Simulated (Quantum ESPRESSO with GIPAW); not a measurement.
# LiAlH4: how strain moves the 27Al line

GIPAW runs (PBEsol, plane-wave PAW from pslibrary 1.0.0 recipes, cutoffs 55 and 330 Ry, one 6×6×6 mesh for all shielding runs; Quantum ESPRESSO with GIPAW, a patched development version; no spin-orbit coupling, no macroscopic shape term) on LiAlH4, space group I4_1/a before straining. The cell below is strained equally along all axes, and the atoms are relaxed in pw.x at each strain, zero included.

```
CELL_PARAMETERS angstrom
-2.28788 2.28788 5.10906
2.28788 -2.28788 5.10906
2.28788 2.28788 -5.10906
ATOMIC_POSITIONS crystal
Al 0.00000 0.00000 0.00000
Al 0.75000 0.25000 0.50000
Li 0.50000 0.50000 0.00000
Li 0.25000 0.75000 0.50000
H 0.49050 0.91038 0.07045
H 0.83994 0.42005 0.92955
H 0.66038 0.08994 0.91989
H 0.17005 0.74050 0.08011
H 0.25950 0.33962 0.42955
H 0.91006 0.82995 0.57045
H 0.08962 0.16006 0.58011
H 0.57995 0.50950 0.41989
```

The bonds are those of Al (atom 1; AlH4). One row is withheld.

| strain (%) | mean bond (Å) | σ_iso Al (ppm) | σ_iso Li (ppm) | σ_iso H (ppm) | span Al (ppm) |
| --- | --- | --- | --- | --- | --- |
| -2 | 1.6524 | 504.96 | 87.451 | 21.511 | 17.1 |
| -1.5 | 1.6539 | 503.02 | 87.474 | 21.559 | 17.7 |
| -1 | 1.6553 | ? | ? | ? | ? |
| 0 | 1.6581 | 497.25 | 87.546 | 21.701 | 19.5 |
| +0.5 | 1.6588 | 495.45 | 87.582 | 21.751 | 20.2 |
| +1 | 1.6601 | 493.69 | 87.613 | 21.796 | 20.7 |
| +2 | 1.6624 | 490.23 | 87.681 | 21.888 | 21.9 |

**Task.** Fit σ_iso of Al against strain, judge whether a straight line is enough, and predict the withheld row at -1 %.

1. With n = 6: Σx = 0.000, Σy = 2984.60, Σx² = 11.5000, Σxy = -42.575.

2. Slope b = (nΣxy − ΣxΣy)/(nΣx² − (Σx)²) = -3.70 ppm per %, intercept a = (Σy − bΣx)/n = 497.43 ppm.

3. Residuals (run less line), in the order of the table: +0.12, +0.03, -0.18, -0.13, -0.04, +0.20 ppm. They bend in one sense; the largest is 1.4 % of the range of σ, so a line serves for most purposes and a parabola takes up the rest: σ = 497.27 − 3.686 x + 0.083 x², with residuals of 0.03 ppm or less.

4. At -1 % (inside the fitted range) the line gives 501.14 ppm and the parabola 501.04 ppm.

5. The run gives:

| strain (%) | mean bond (Å) | σ_iso Al (ppm) | σ_iso Li (ppm) | σ_iso H (ppm) | span Al (ppm) |
| --- | --- | --- | --- | --- | --- |
| -1 | 1.6553 | 501.12 | 87.498 | 21.606 | 18.3 |

Prediction less run: the line misses by +0.02 ppm, the parabola by -0.08 ppm. By the parabola, a strain of +1 % changes σ of Al by -3.60 ppm and one of −1 % by +3.77 ppm; the mean slope is -3.70 ppm per %, or 15 ppm for 0.01 Å of mean bond length. The shift moves the opposite way, scaled by the slope of a reference line. Over the table σ of Li goes from 87.45 to 87.68 ppm. Over the table σ of H goes from 21.51 to 21.89 ppm. Zero strain is the database's lattice with relaxed atoms, not this functional's rest cell, and neither cutoff nor mesh was tested for the slopes. The omitted shape term, common to all sites, changes with strain too. This build of gipaw.x prints that it is not audited and that its numbers are no references by themselves. The relaxations ran on cheaper settings and stop at small residual forces, which adds noise that small residuals can't be told from. 27Al is quadrupolar, so a real line also moves with the field gradient, which is not computed here. pw.x warned of eigenvalues not converged in some cycles of these runs, which then met the threshold.

Measured cost of this study's runs, whether or not they are used above (PBEsol, LiAlH4, 12 atoms, k-mesh 6×6×6), all on 4 MPI ranks of Arm Neoverse V1, shared host:

| program | run | cutoff | runs | wall time |
| --- | --- | --- | --- | --- |
| Quantum ESPRESSO's pw.x | SCF | 55 Ry | 7 | 30 to 34 s each |
| Quantum ESPRESSO's gipaw.x | NMR shieldings | 55 Ry | 7 | 6.8 to 7.4 min each |
| Quantum ESPRESSO's pw.x | relaxation of atoms | 50 Ry | 6 | 92 s to 1.7 min each |

Each time is that of one step. Some steps read the files of earlier runs, which need not all be listed here.

[Banner, clock, file and message-heading lines were taken out of the pw.x and gipaw.x logs.]

[Logs are printed without paths, hosts, clocks, repeated set-up lines and the standing remarks that a program may print on its own settings, such as how far it seeks lower states.]

[Hosts, paths, dates, database ids (printed as entryN), source tags and the programs' standing remarks are cut or masked in the printed files.]

[This study's Quantum ESPRESSO runs used a patched development version (8.0dev).]
